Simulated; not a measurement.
# RuF3: parallel and opposed starts, part 2 of 2

Wanted: the moments of RuF3 and the energy of each order that was tried.

Plane-wave spin-polarised DFT; first run at PBEsol with U = 2 eV on Ru d; each input names its own settings.

So far, largest site moment (μB): step 2 (start 1: ferro ++) 0.624; step 3 (order 2, typed as antiferro +−) 0.609.

### Step 4. Start 3: antiferro q=(1/2,0,1/2) +−+−

Level of this step: PBEsol with U = 2 eV on Ru d; plane-wave spin-polarised DFT, collinear, default PAW files, self-consistent single point.

Wavevectors q are in fractions of the reciprocal vectors of the first cell as typed.

The shells start from the occupation matrices of the lowest run so far, in the hope that the orders share one orbital state.

The cell is doubled to 16 atoms to hold this order.

Contents of input.yaml:

```yaml
crystal:
  lattice:
    - [9.8239982922, 0.0, 0.0]
    - [-2.4499818195, 4.3346770689, 0.0]
    - [2.4594500928, -1.4161098083, 4.5819975336]
  atoms:
    - { symbol: Ru, position: [0.75, 0.5, 0.5], spin: 2.0 }
    - { symbol: Ru, position: [0.25, 0.5, 0.5], spin: -2.0 }
    - { symbol: Ru, position: [0.0, 0.0, 0.0], spin: 2.0 }
    - { symbol: Ru, position: [0.5, 0.0, 0.0], spin: -2.0 }
    - { symbol: F, position: [0.875871465, 0.91160222, 0.75113248] }
    - { symbol: F, position: [0.375871465, 0.91160222, 0.75113248] }
    - { symbol: F, position: [0.04514043, 0.58719313, 0.75009728] }
    - { symbol: F, position: [0.54514043, 0.58719313, 0.75009728] }
    - { symbol: F, position: [0.2972189, 0.75173705, 0.25125504] }
    - { symbol: F, position: [0.7972189, 0.75173705, 0.25125504] }
    - { symbol: F, position: [0.95485957, 0.41280687, 0.24990272] }
    - { symbol: F, position: [0.45485957, 0.41280687, 0.24990272] }
    - { symbol: F, position: [0.124128535, 0.08839778, 0.24886752] }
    - { symbol: F, position: [0.624128535, 0.08839778, 0.24886752] }
    - { symbol: F, position: [0.7027811, 0.24826295, 0.74874496] }
    - { symbol: F, position: [0.2027811, 0.24826295, 0.74874496] }
magnetization:
  spin_polarized: true
kpoints:
  mp_grid: { grid: [4, 7, 6] }
hamiltonian:
  xc: pbesol
  hubbard:
    occupation_matrices:
      a0_more:
        matrix:
          - [0.9849, -0.0046, -0.0058, -0.0042, 0.008]
          - [-0.0046, 0.5572, -0.0026, -0.3143, 0.05]
          - [-0.0058, -0.0026, 0.541, 0.0504, 0.3125]
          - [-0.0042, -0.3143, 0.0504, 0.7369, 0.0]
          - [0.008, 0.05, 0.3125, 0.0, 0.7448]
      a0_less:
        matrix:
          - [0.2316, -0.0778, -0.0537, 0.0762, -0.0973]
          - [-0.0778, 0.5598, -0.0147, -0.3207, 0.0636]
          - [-0.0537, -0.0147, 0.5399, 0.0796, 0.3204]
          - [0.0762, -0.3207, 0.0796, 0.6906, 0.0095]
          - [-0.0973, 0.0636, 0.3204, 0.0095, 0.702]
      a1_more:
        matrix:
          - [0.9847, 0.0021, -0.0105, -0.0018, -0.011]
          - [0.0021, 0.559, -0.0015, 0.315, 0.05]
          - [-0.0105, -0.0015, 0.5387, 0.0475, -0.312]
          - [-0.0018, 0.315, 0.0475, 0.7363, -0.0047]
          - [-0.011, 0.05, -0.312, -0.0047, 0.7457]
      a1_less:
        matrix:
          - [0.2343, 0.0805, -0.0574, 0.0767, 0.1014]
          - [0.0805, 0.5606, 0.0107, 0.3208, 0.0618]
          - [-0.0574, 0.0107, 0.5376, 0.0766, -0.3199]
          - [0.0767, 0.3208, 0.0766, 0.6908, -0.0149]
          - [0.1014, 0.0618, -0.3199, -0.0149, 0.7006]
    sites:
      - { site: 0, l: d, u_eff: 2.0, starting_ns: [{ spin: up, occupation_matrix: a0_more }, { spin: down, occupation_matrix: a0_less }] }
      - { site: 1, l: d, u_eff: 2.0, starting_ns: [{ spin: up, occupation_matrix: a0_less }, { spin: down, occupation_matrix: a0_more }] }
      - { site: 2, l: d, u_eff: 2.0, starting_ns: [{ spin: up, occupation_matrix: a1_more }, { spin: down, occupation_matrix: a1_less }] }
      - { site: 3, l: d, u_eff: 2.0, starting_ns: [{ spin: up, occupation_matrix: a1_less }, { spin: down, occupation_matrix: a1_more }] }
    projectors: ortho-atomic
scf:
  occupations: { method: fermi_dirac, width: 0.1 }
  lower_state_search: "off"
checkpoint:
  write: ground.run
  compress: false
  write_wavefunctions: false
  write_every: 100000
```

Launch:

```console
$ dft run input.yaml --threads 4 --pin off --max-ram 8192MiB --backend cpu --events-out ev --progress --plain --runs-dir out
```

Numbers of over 12 decimals in the logs are rounded to 6 here.

Output:

```text
[...]
Crystal: 16 atoms, lattice volume = 195.119 Å³
Basis set: ecut = 420 eV, 3789 PW (Γ)
Bands: 94, of which v1, the nominal top of the filled ones, is band 74 counted from 1 (73 counted from 0)
Symmetry: 1 space group operations
[...]
k-points: 86 of 168 (time reversal used)
[...]
Starting moments: Σ|m| = 8 μB on 4 of 16 sites
[...]
Free energy (F): -32857.200534 eV
[...]
Internal energy: -32857.187775 eV  (E = F + TS)
E sigma→0 (E₀):  -32857.194154 eV
Entropy (-TS):   -0.012759 eV (-0.797 meV/atom)
Fermi energy:    7.666900 eV
[...]
--- Specified on-site occupations, and those of the state reported ---
  electrons in the specified blocks: 25.1540 specified, 25.1523 found
[...]
Occupation matrices written to <dir>
[key lines of the parts left out:]
SCF converged after 19 iterations
Magnetization: 0.0000 μB (74.0000 up, 74.0000 down)
```

Elapsed: 97 s, on 4 threads of Arm Neoverse V1, shared host; peak memory 2.3 GiB; 6.4 min of CPU time.

Site moment by atom:

```tsv
atom	site moment (μB)
Ru1	0.613
Ru2	-0.613
Ru3	0.612
Ru4	-0.612
F5	0.037
F6	-0.037
F7	-0.024
F8	0.024
F9	-0.040
F10	0.040
F11	0.037
F12	-0.037
F13	0.024
F14	-0.024
F15	-0.001
F16	0.001
```

The run ends antiferromagnetic, with moments up to 0.613 μB, 0.932 meV an atom below the first run in free energy.

### Step 5. Start 4: antiferro q=(0,1/2,0) +−+−

A self-consistent run from these starting moments shows which magnetic state they lead to.

To compare like with like, the orbital state of the lowest run so far is carried over.

The cell is doubled to 16 atoms to hold this order.

This run holds the same structure in another cell (a 9.824 → 4.912 Å, b 4.979 → 9.958 Å, α 117.0 → 90.3°, β 62.8 → 117.1°).

input.yaml, the sections that differ from step 4:

```yaml
crystal:
  lattice:
    - [4.9119991461, 0.0, 0.0]
    - [-4.899963639, 8.6693541378, 0.0]
    - [-2.4525490533, -1.4161098083, 4.5819975336]
  atoms:
    - { symbol: Ru, position: [0.0, 0.25, 0.5], spin: 2.0 }
    - { symbol: Ru, position: [0.0, 0.75, 0.5], spin: -2.0 }
    - { symbol: Ru, position: [0.0, 0.0, 0.0], spin: 2.0 }
    - { symbol: Ru, position: [0.0, 0.5, 0.0], spin: -2.0 }
    - { symbol: F, position: [0.50287541, 0.45580111, 0.75113248] }
    - { symbol: F, position: [0.50287541, 0.95580111, 0.75113248] }
    - { symbol: F, position: [0.84037814, 0.293596565, 0.75009728] }
    - { symbol: F, position: [0.84037814, 0.793596565, 0.75009728] }
    - { symbol: F, position: [0.84569284, 0.375868525, 0.25125504] }
    - { symbol: F, position: [0.84569284, 0.875868525, 0.25125504] }
    - { symbol: F, position: [0.15962186, 0.206403435, 0.24990272] }
    - { symbol: F, position: [0.15962186, 0.706403435, 0.24990272] }
    - { symbol: F, position: [0.49712459, 0.04419889, 0.24886752] }
    - { symbol: F, position: [0.49712459, 0.54419889, 0.24886752] }
    - { symbol: F, position: [0.15430716, 0.124131475, 0.74874496] }
    - { symbol: F, position: [0.15430716, 0.624131475, 0.74874496] }
kpoints:
  mp_grid: { grid: [8, 4, 6] }
# magnetization, hamiltonian, scf, checkpoint: as in step 4
```

Output:

```text
[...]
Crystal: 16 atoms, lattice volume = 195.119 Å³
Basis set: ecut = 420 eV, 3779 PW (Γ)
Bands: 94, of which v1, the nominal top of the filled ones, is band 74 counted from 1 (73 counted from 0)
Symmetry: 1 space group operations
[...]
k-points: 100 of 192 (time reversal used)
[...]
Starting moments: Σ|m| = 8 μB on 4 of 16 sites
[...]
Free energy (F): -32857.201630 eV
[...]
Internal energy: -32857.188997 eV  (E = F + TS)
E sigma→0 (E₀):  -32857.195313 eV
Entropy (-TS):   -0.012633 eV (-0.790 meV/atom)
Fermi energy:    7.668253 eV
[...]
--- Specified on-site occupations, and those of the state reported ---
  electrons in the specified blocks: 25.1540 specified, 25.1528 found
[...]
Occupation matrices written to <dir>
[key lines of the parts left out:]
SCF converged after 18 iterations
Magnetization: 0.0000 μB (74.0000 up, 74.0000 down)
```

Wall time 1.7 min (4 threads); peak memory 2.5 GiB.

The run ends antiferromagnetic, with moments up to 0.613 μB, 1.00 meV an atom below the first run in free energy.

### Step 6. Order 5, typed as antiferro q=(0,0,1/2) +−+−

The shells start from the occupation matrices of the lowest run so far, in the hope that the orders share one orbital state.

This order needs a doubled cell of 16 atoms.

This run holds the same structure in another cell (b 9.958 → 4.979 Å, c 5.387 → 10.773 Å).

input.yaml, the sections that differ from step 5:

```yaml
crystal:
  lattice:
    - [4.9119991461, 0.0, 0.0]
    - [-2.4499818195, 4.3346770689, 0.0]
    - [-4.9050981066, -2.8322196166, 9.1639950672]
  atoms:
    - { symbol: Ru, position: [0.0, 0.5, 0.25], spin: 2.0 }
    - { symbol: Ru, position: [0.0, 0.5, 0.75], spin: -2.0 }
    - { symbol: Ru, position: [0.0, 0.0, 0.0], spin: 2.0 }
    - { symbol: Ru, position: [0.0, 0.0, 0.5], spin: -2.0 }
    - { symbol: F, position: [0.50287541, 0.91160222, 0.37556624] }
    - { symbol: F, position: [0.50287541, 0.91160222, 0.87556624] }
    - { symbol: F, position: [0.84037814, 0.58719313, 0.37504864] }
    - { symbol: F, position: [0.84037814, 0.58719313, 0.87504864] }
    - { symbol: F, position: [0.84569284, 0.75173705, 0.12562752] }
    - { symbol: F, position: [0.84569284, 0.75173705, 0.62562752] }
    - { symbol: F, position: [0.15962186, 0.41280687, 0.12495136] }
    - { symbol: F, position: [0.15962186, 0.41280687, 0.62495136] }
    - { symbol: F, position: [0.49712459, 0.08839778, 0.12443376] }
    - { symbol: F, position: [0.49712459, 0.08839778, 0.62443376] }
    - { symbol: F, position: [0.15430716, 0.24826295, 0.37437248] }
    - { symbol: F, position: [0.15430716, 0.24826295, 0.87437248] }
kpoints:
  mp_grid: { grid: [8, 8, 3] }
# magnetization, hamiltonian, scf, checkpoint: as in step 5
```

Output:

```text
[...]
Crystal: 16 atoms, lattice volume = 195.119 Å³
Basis set: ecut = 420 eV, 3791 PW (Γ)
Bands: 94, of which v1, the nominal top of the filled ones, is band 74 counted from 1 (73 counted from 0)
Symmetry: 1 space group operations
[...]
k-points: 98 of 192 (time reversal used)
[...]
Starting moments: Σ|m| = 8 μB on 4 of 16 sites
[...]
Free energy (F): -32857.202063 eV
[...]
Internal energy: -32857.189639 eV  (E = F + TS)
E sigma→0 (E₀):  -32857.195851 eV
Entropy (-TS):   -0.012424 eV (-0.776 meV/atom)
Fermi energy:    7.671740 eV
[...]
--- Specified on-site occupations, and those of the state reported ---
  electrons in the specified blocks: 25.1540 specified, 25.1526 found
[...]
Occupation matrices written to <dir>
[key lines of the parts left out:]
SCF converged after 18 iterations
Magnetization: -0.0000 μB (74.0000 up, 74.0000 down)
```

Run time: 3.4 min. Hardware: 4 threads; peak memory 2.8 GiB; 13 min of CPU time.

The run ends antiferromagnetic, with moments up to 0.613 μB, 1.03 meV an atom below the first run in free energy.

### Step 7. Start 6: ferro ++

The same order again, its shells started from the orbital state of the lowest run.

Contents of input.yaml:

```yaml
crystal:
  lattice:
    - [4.9119991461, 0.0, 0.0]
    - [-2.4499818195, 4.3346770689, 0.0]
    - [-2.4525490533, -1.4161098083, 4.5819975336]
  atoms:
    - { symbol: Ru, position: [0.0, 0.5, 0.5], spin: 2.0 }
    - { symbol: Ru, position: [0.0, 0.0, 0.0], spin: 2.0 }
    - { symbol: F, position: [0.50287541, 0.91160222, 0.75113248] }
    - { symbol: F, position: [0.84037814, 0.58719313, 0.75009728] }
    - { symbol: F, position: [0.84569284, 0.75173705, 0.25125504] }
    - { symbol: F, position: [0.15962186, 0.41280687, 0.24990272] }
    - { symbol: F, position: [0.49712459, 0.08839778, 0.24886752] }
    - { symbol: F, position: [0.15430716, 0.24826295, 0.74874496] }
magnetization:
  spin_polarized: true
kpoints:
  mp_grid: { grid: [8, 8, 6] }
hamiltonian:
  xc: pbesol
  hubbard:
    occupation_matrices:
      a0_more:
        matrix:
          - [0.9849, -0.0046, -0.0058, -0.0042, 0.008]
          - [-0.0046, 0.5572, -0.0026, -0.3143, 0.05]
          - [-0.0058, -0.0026, 0.541, 0.0504, 0.3125]
          - [-0.0042, -0.3143, 0.0504, 0.7369, 0.0]
          - [0.008, 0.05, 0.3125, 0.0, 0.7448]
      a0_less:
        matrix:
          - [0.2316, -0.0778, -0.0537, 0.0762, -0.0973]
          - [-0.0778, 0.5598, -0.0147, -0.3207, 0.0636]
          - [-0.0537, -0.0147, 0.5399, 0.0796, 0.3204]
          - [0.0762, -0.3207, 0.0796, 0.6906, 0.0095]
          - [-0.0973, 0.0636, 0.3204, 0.0095, 0.702]
      a1_more:
        matrix:
          - [0.9847, 0.0021, -0.0105, -0.0018, -0.011]
          - [0.0021, 0.559, -0.0015, 0.315, 0.05]
          - [-0.0105, -0.0015, 0.5387, 0.0475, -0.312]
          - [-0.0018, 0.315, 0.0475, 0.7363, -0.0047]
          - [-0.011, 0.05, -0.312, -0.0047, 0.7457]
      a1_less:
        matrix:
          - [0.2343, 0.0805, -0.0574, 0.0767, 0.1014]
          - [0.0805, 0.5606, 0.0107, 0.3208, 0.0618]
          - [-0.0574, 0.0107, 0.5376, 0.0766, -0.3199]
          - [0.0767, 0.3208, 0.0766, 0.6908, -0.0149]
          - [0.1014, 0.0618, -0.3199, -0.0149, 0.7006]
    sites:
      - { site: 0, l: d, u_eff: 2.0, starting_ns: [{ spin: up, occupation_matrix: a0_more }, { spin: down, occupation_matrix: a0_less }] }
      - { site: 1, l: d, u_eff: 2.0, starting_ns: [{ spin: up, occupation_matrix: a1_more }, { spin: down, occupation_matrix: a1_less }] }
    projectors: ortho-atomic
scf:
  occupations: { method: fermi_dirac, width: 0.1 }
  lower_state_search: "off"
checkpoint:
  write: ground.run
  compress: false
  write_wavefunctions: false
  write_every: 100000
```

Output:

```text
[...]
Crystal: 8 atoms, lattice volume = 97.560 Å³
Basis set: ecut = 420 eV, 1887 PW (Γ)
Bands: 47, of which v1, the nominal top of the filled ones, is band 37 counted from 1 (36 counted from 0)
Symmetry: 2 space group operations
[...]
k-points: 196 of 384
[...]
Starting moments: Σ|m| = 4 μB on 2 of 8 sites
[...]
Free energy (F): -16428.592812 eV
[...]
Internal energy: -16428.584199 eV  (E = F + TS)
E sigma→0 (E₀):  -16428.588506 eV
Entropy (-TS):   -0.008613 eV (-1.077 meV/atom)
Fermi energy:    7.629725 eV
[...]
--- Specified on-site occupations, and those of the state reported ---
  electrons in the specified blocks: 12.5770 specified, 12.5777 found
[...]
Occupation matrices written to <dir>
[key lines of the parts left out:]
SCF converged after 21 iterations
Magnetization: 1.9991 μB (37.9995 up, 36.0005 down)
```

It took 56 s on 4 threads; peak memory 1.5 GiB; 3.6 min of CPU time.

The run ends ferromagnetic, with moments up to 0.624 μB.

It ends on the same state as the earlier run of this order.

### Step 8. Ranking

Lowest of the starts tried; no proof of the ground state. Ranking, by row:

```tsv
typed order	final state	order kept	energy over the lowest (meV an atom)	energy (meV a magnetic atom)	largest moment (μB)	net moment (μB a cell)	atoms
antiferro +-	antiferromagnetic	yes	0	0	0.609	0	8
antiferro q=(0,0,1/2) +-+-	antiferromagnetic	yes	1.741	6.964	0.613	0	16
antiferro q=(0,1/2,0) +-+-	antiferromagnetic	yes	1.768	7.073	0.613	0	16
antiferro q=(1/2,0,1/2) +-+-	antiferromagnetic	yes	1.837	7.347	0.613	0	16
ferro ++	ferromagnetic	yes	2.768	11.07	0.624	1.999	8
```

### Step 9. Check by the couplings

Couplings from a run on the lowest state (constrained moments), the nearest shells, then any above a tenth of the largest J:

```tsv
pair	distance (Å)	mean J (meV)	range within the shell (meV)
Ru–Ru	3.66	-1.47	0.11
Ru–Ru	3.68	-0.278	0
Ru–Ru	4.91	0.00957	0
Ru–Ru	4.98	0.0290	0.11
Ru–Ru	5.39	0.00978	0.067
Ru–Ru	5.43	-0.0677	0
Ru–Ru	6.13	4.9e-4	0
Ru–Ru	6.23	-0.00207	0
Ru–Ru	7.35	0.215	0
```

With E = −Σ J e·e over ordered pairs, summed pair by pair out to 11.93 Å, the orders cost (meV a magnetic atom):

```tsv
typed order	self-consistent	from the couplings
antiferro +-	0.0	0.0
antiferro q=(0,0,1/2) +-+-	7.0	7.4
antiferro q=(0,1/2,0) +-+-	7.1	7.6
antiferro q=(1/2,0,1/2) +-+-	7.3	7.8
ferro ++	11.1	12.8
```

### Step 10. Outcome

```
lowest state found                : antiferromagnetic (typed antiferro +−)
largest site moment in that state : 0.609 μB
net moment a cell in that state   : 0 μB
next state                        : antiferromagnetic, 6.96 meV a magnetic atom higher
```

Of the runs that finished, the antiferromagnetic state from the start «antiferro +−» lies lowest, with moments up to 0.609 μB, 7.0 meV a magnetic atom below the next, another antiferromagnetic state. The moments on Ru change by no more than 3 % between the orders, so they keep their size. The couplings rank the orders as the self-consistent runs do; the largest miss is 1.77 meV, on an order at 11.1 meV.

**Limits.** The k meshes of the cells are not all equivalent, which blurs small differences. Only 5 distinct end states were reached, which is no proof of the ground state: further patterns and wavevectors are not in the ranking. The cell is a computed entry of a database, at its computed volume; whether it is the phase that this substance takes at low temperature was not checked, so the results belong to this structure alone. The self-consistent state leaves out spin–orbit coupling, though moments sit on 4d or 5d atoms. The program's own search for lower states was off in the run that this rests on.

[Logs and program files are shortened in this print: banners, set-up blocks, solver, clock and traceback lines can be left out without a mark of their own.]

[Logs are printed without paths, hosts, clocks, repeated set-up lines and the standing remarks that a program may print on its own settings, such as how far it seeks lower states.]

[Hosts, paths, dates, database ids (printed as entryN), source tags and the programs' standing remarks are cut or masked in the printed files.]

[Where a cell is said to come from a database of computed structures, the database is the Materials Project.]
